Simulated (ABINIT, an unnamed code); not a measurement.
# CsH (Fm-3m): elastic constants by linear response, part 2 of 3

How stiff is CsH (Fm-3m), and how do its ions respond?

ABINIT 10.8.3; DFT LDA, scalar-relativistic, plane waves, PseudoDojo norm-conserving pseudopotentials.

So far. Step 5 (Linear response at Γ): The acoustic modes at Γ come out as far as 0.1 cm⁻¹ from zero, where they should vanish, a small numerical error; the Born charges miss their sum rule by 0.021 e, which is fair. The relaxed cell has a = 6.094 Å (conventional setting).

The database entry behind the starting cell differs from later determinations by our own check (0.1 to 0.3 % short, probably kX units), so it need not match the best structure at ambient conditions.

## Step 6: Modes with the sum rule

anaddb reads the merged derivatives, imposes the acoustic sum rule and charge neutrality, and adds the LO-TO term along chosen directions. Relaxed-ion constants follow from the clamped ones, the internal strain and the force constants.

File anaddb.abi:

```
ddb_filepath "gamma_DDB"
output_file "anaddb.abo"
outdata_prefix "anaddb"
asr 1
chneut 1
enunit 2
eivec 1
nph1l 1
qph1l 0.0 0.0 0.0 1.0
dieflag 3
nph2l 3
qph2l 
    1.0 0.0 0.0 0.0
    0.0 0.0 1.0 0.0
    1.0 1.0 1.0 0.0
elaflag 3
instrflag 1
```

File mrgddb.in:

```
gamma_DDB
merged
2
dfpt_gammao_DS2_DDB
gso_DDB
```

On the command line:

```console
$ mrgddb < mrgddb.in > mrgddb.log
$ OMP_NUM_THREADS=1 anaddb anaddb.abi > anaddb.log
```

anaddb.abo, the main output file:

```text
[banners, grids, parts of the stress and lines that vanish by symmetry left out]
-outvars_anaddb: echo values of input variables ----------------------

 Flags :
[...]
Dielectric Tensor and Effective Charges
[...]
Effective charge tensors after
[...]
Phonon wavevector (reduced coordinates) :  0.00000  0.00000  0.00000
 Phonon energies in Hartree :
[...]
Phonon energies in meV     :
-  0.000000E+00  0.000000E+00  0.000000E+00  5.630570E+01  5.630570E+01
-  5.630570E+01
 Phonon frequencies in cm-1    :
-  0.000000E+00  0.000000E+00  0.000000E+00  4.541361E+02  4.541361E+02
-  4.541361E+02
 Phonon frequencies in Thz     :
-  0.000000E+00  0.000000E+00  0.000000E+00  1.361466E+01  1.361466E+01
-  1.361466E+01
 Phonon energies in Kelvin  :
-  0.000000E+00  0.000000E+00  0.000000E+00  6.534005E+02  6.534005E+02
-  6.534005E+02
[...]
-  1  0.00000000E+00  0.00000000E+00 -2.02398818E-03
-     0.00000000E+00  0.00000000E+00  0.00000000E+00
-  2  0.00000000E+00  0.00000000E+00 -2.02399268E-03
-     0.00000000E+00  0.00000000E+00  0.00000000E+00
[...]
-  1  0.00000000E+00 -2.02398818E-03  0.00000000E+00
-     0.00000000E+00  0.00000000E+00  0.00000000E+00
-  2  0.00000000E+00 -2.02399268E-03  0.00000000E+00
-     0.00000000E+00  0.00000000E+00  0.00000000E+00
[...]
-  1  2.02398818E-03  0.00000000E+00  0.00000000E+00
-     0.00000000E+00  0.00000000E+00  0.00000000E+00
-  2  2.02399268E-03  0.00000000E+00  0.00000000E+00
-     0.00000000E+00  0.00000000E+00  0.00000000E+00
[...]
-  1  0.00000000E+00  0.00000000E+00 -1.76260451E-04
-     0.00000000E+00  0.00000000E+00  0.00000000E+00
-  2 -3.35533242E-06  9.12870503E-06  2.32413824E-02
-     0.00000000E+00  0.00000000E+00  0.00000000E+00
[...]
-  1  0.00000000E+00 -1.76260439E-04  0.00000000E+00
-     0.00000000E+00  0.00000000E+00  0.00000000E+00
-  2 -9.19528845E-06  2.32413808E-02 -9.13003192E-06
-     0.00000000E+00  0.00000000E+00  0.00000000E+00
[...]
-  1  1.76260451E-04  0.00000000E+00  0.00000000E+00
-     0.00000000E+00  0.00000000E+00  0.00000000E+00
-  2 -2.32413824E-02 -9.19660574E-06 -3.35172019E-06
-     0.00000000E+00  0.00000000E+00  0.00000000E+00
[...]
-     1         -0.000000    -0.000000     0.000002     0.000002
-     2         -0.000000     0.000002     0.000000     0.000002
-     3         -0.000002    -0.000000     0.000000     0.000002
-     4          0.000166    -0.000450    -1.146404     1.146404
-     5          0.000454    -1.146404     0.000450     1.146404
-     6          1.146404     0.000454     0.000165     1.146404
[...]
-   1     Real    0.0000E+00  0.0000E+00  0.0000E+00  0.0000E+00  0.0000E+00  0.0000E+00  0.0000E+00
[...]
-   2     Real    0.0000E+00  0.0000E+00  0.0000E+00  0.0000E+00  0.0000E+00  0.0000E+00  0.0000E+00
[...]
-   3     Real    0.0000E+00  0.0000E+00  0.0000E+00  0.0000E+00  0.0000E+00  0.0000E+00  0.0000E+00
[...]
-   4     Real    1.4797E-11  1.0953E-10  7.0994E-04 -4.0257E-11 -1.0249E-07  2.7885E-07  7.0994E-04
[...]
-   5     Real    1.1113E-10  7.0994E-04  1.0956E-10 -2.8088E-07  1.1034E-10 -2.7889E-07  7.0994E-04
[...]
-   6     Real    7.0994E-04  1.1116E-10  1.4765E-11  2.8092E-07  1.0238E-07  4.0513E-11  7.0994E-04
[...]
Phonon at Gamma, with non-analyticity in the
[...]
Phonon energies in Hartree :
[...]
Phonon energies in meV     :
-  0.000000E+00  0.000000E+00  0.000000E+00  5.630570E+01  5.630570E+01
-  9.013711E+01
 Phonon frequencies in cm-1    :
-  0.000000E+00  0.000000E+00  0.000000E+00  4.541361E+02  4.541361E+02
-  7.270048E+02
 Phonon frequencies in Thz     :
-  0.000000E+00  0.000000E+00  0.000000E+00  1.361466E+01  1.361466E+01
-  2.179506E+01
 Phonon energies in Kelvin  :
-  0.000000E+00  0.000000E+00  0.000000E+00  6.534005E+02  6.534005E+02
-  1.045998E+03
[...]
-  1  0.00000000E+00  0.00000000E+00 -2.02398818E-03
-     0.00000000E+00  0.00000000E+00  0.00000000E+00
-  2  0.00000000E+00  0.00000000E+00 -2.02399268E-03
-     0.00000000E+00  0.00000000E+00  0.00000000E+00
[...]
Phonon at Gamma, with non-analyticity in the
[...]
Phonon energies in Hartree :
[...]
Phonon energies in meV     :
-  0.000000E+00  0.000000E+00  0.000000E+00  5.630570E+01  5.630570E+01
-  9.013711E+01
 Phonon frequencies in cm-1    :
-  0.000000E+00  0.000000E+00  0.000000E+00  4.541361E+02  4.541361E+02
-  7.270048E+02
 Phonon frequencies in Thz     :
-  0.000000E+00  0.000000E+00  0.000000E+00  1.361466E+01  1.361466E+01
-  2.179506E+01
 Phonon energies in Kelvin  :
-  0.000000E+00  0.000000E+00  0.000000E+00  6.534005E+02  6.534005E+02
-  1.045998E+03
[...]
Phonon at Gamma, with non-analyticity in the
[...]
Phonon energies in Hartree :
[...]
Phonon energies in meV     :
-  0.000000E+00  0.000000E+00  0.000000E+00  5.630570E+01  5.630570E+01
-  9.013711E+01
 Phonon frequencies in cm-1    :
-  0.000000E+00  0.000000E+00  0.000000E+00  4.541361E+02  4.541361E+02
-  7.270048E+02
 Phonon frequencies in Thz     :
-  0.000000E+00  0.000000E+00  0.000000E+00  1.361466E+01  1.361466E+01
-  2.179506E+01
 Phonon energies in Kelvin  :
-  0.000000E+00  0.000000E+00  0.000000E+00  6.534005E+02  6.534005E+02
-  1.045998E+03
[...]
-  1  1.20334407E-05 -2.02364566E-03 -3.52366974E-05
-     0.00000000E+00  0.00000000E+00  0.00000000E+00
-  2  1.20343914E-05 -2.02364923E-03 -3.52358516E-05
-     0.00000000E+00  0.00000000E+00  0.00000000E+00
[...]
-  1  2.02393369E-03  1.18799367E-05  8.91491082E-06
-     0.00000000E+00  0.00000000E+00  0.00000000E+00
-  2  2.02393726E-03  1.18790401E-05  8.91400759E-06
-     0.00000000E+00  0.00000000E+00  0.00000000E+00
[...]
-  1  3.00426359E-05  1.06867796E-04 -1.36910431E-04
-     0.00000000E+00  0.00000000E+00  0.00000000E+00
-  2 -3.96136732E-03 -1.40913931E-02  1.80527604E-02
-     0.00000000E+00  0.00000000E+00  0.00000000E+00
[...]
-  1  1.40745425E-04 -9.63903984E-05 -4.43550266E-05
-     0.00000000E+00  0.00000000E+00  0.00000000E+00
-  2 -1.85584357E-02  1.27098626E-02  5.84857312E-03
-     0.00000000E+00  0.00000000E+00  0.00000000E+00
[...]
Direction                     Dielectric constant
[...]
Elastic Tensor (clamped ion) (unit:10^2GP):
[...]
Elastic Tensor (relaxed ion) (unit:10^2GP):
[...]
0.0000000  -0.0000000   0.0000000   0.0000000  21.0521814   0.0000000
   0.0000000   0.0000000  -0.0000000  -0.0000000  -0.0000000  21.0521826
-
```

This step gave:

```
mean static dielectric constant      : 8.948
highest mode moved by the LO-TO term : 727 cm⁻¹
```

No LO-TO term; unit eigenvectors of the mass-weighted matrix, from anaddb's displacements. The modes at Γ (shares of kinetic energy by element, %):

```
mode  frequency (cm⁻¹)  symmetry  Cs %  H %
   1               0.0  acoustic    99    1
   2               0.0  acoustic    99    1
   3               0.0  acoustic    99    1
   4             454.1       T1u     1   99
   5             454.1       T1u     1   99
   6             454.1       T1u     1   99
```

Displacements in mode 4 (454.1 cm⁻¹), the largest set to 1:
```
Cs1  0.00  0.00 -0.01
H2   0.00  0.00  1.00
```

Trace of the oscillator strength, degenerate modes summed. Lines of the infrared spectrum (strongest = 100):

```
position (cm⁻¹)  lines merged  IR intensity, relative
            454             3                     100
```

Static dielectric tensor (ions relaxed, fixed cell):

```
8.95 0.00 0.00
0.00 8.95 0.00
0.00 0.00 8.95
```

C, clamped ions (GPa):

```
33.50  1.10  1.10  0.00  0.00  0.00
 1.10 33.50  1.10  0.00  0.00  0.00
 1.10  1.10 33.50  0.00  0.00  0.00
 0.00  0.00  0.00  4.75  0.00  0.00
 0.00  0.00  0.00  0.00  4.75  0.00
 0.00  0.00  0.00  0.00  0.00  4.75
```

C, relaxed ions (GPa):

```
33.50  1.10  1.10  0.00  0.00  0.00
 1.10 33.50  1.10  0.00  0.00  0.00
 1.10  1.10 33.50  0.00  0.00  0.00
 0.00  0.00  0.00  4.75  0.00  0.00
 0.00  0.00  0.00  0.00  4.75  0.00
 0.00  0.00  0.00  0.00  0.00  4.75
```

The rule moves no optical mode by more than 0.1 cm⁻¹.

[end of part 2 of 3]

[Host names and launcher messages were left out of these logs when they were recorded.]

[Logs are printed without paths, hosts, clocks, repeated set-up lines and the standing remarks that a program may print on its own settings, such as how far it seeks lower states.]

[Hosts, paths, dates, database ids (printed as entryN), source tags and the programs' standing remarks are cut or masked in the printed files.]
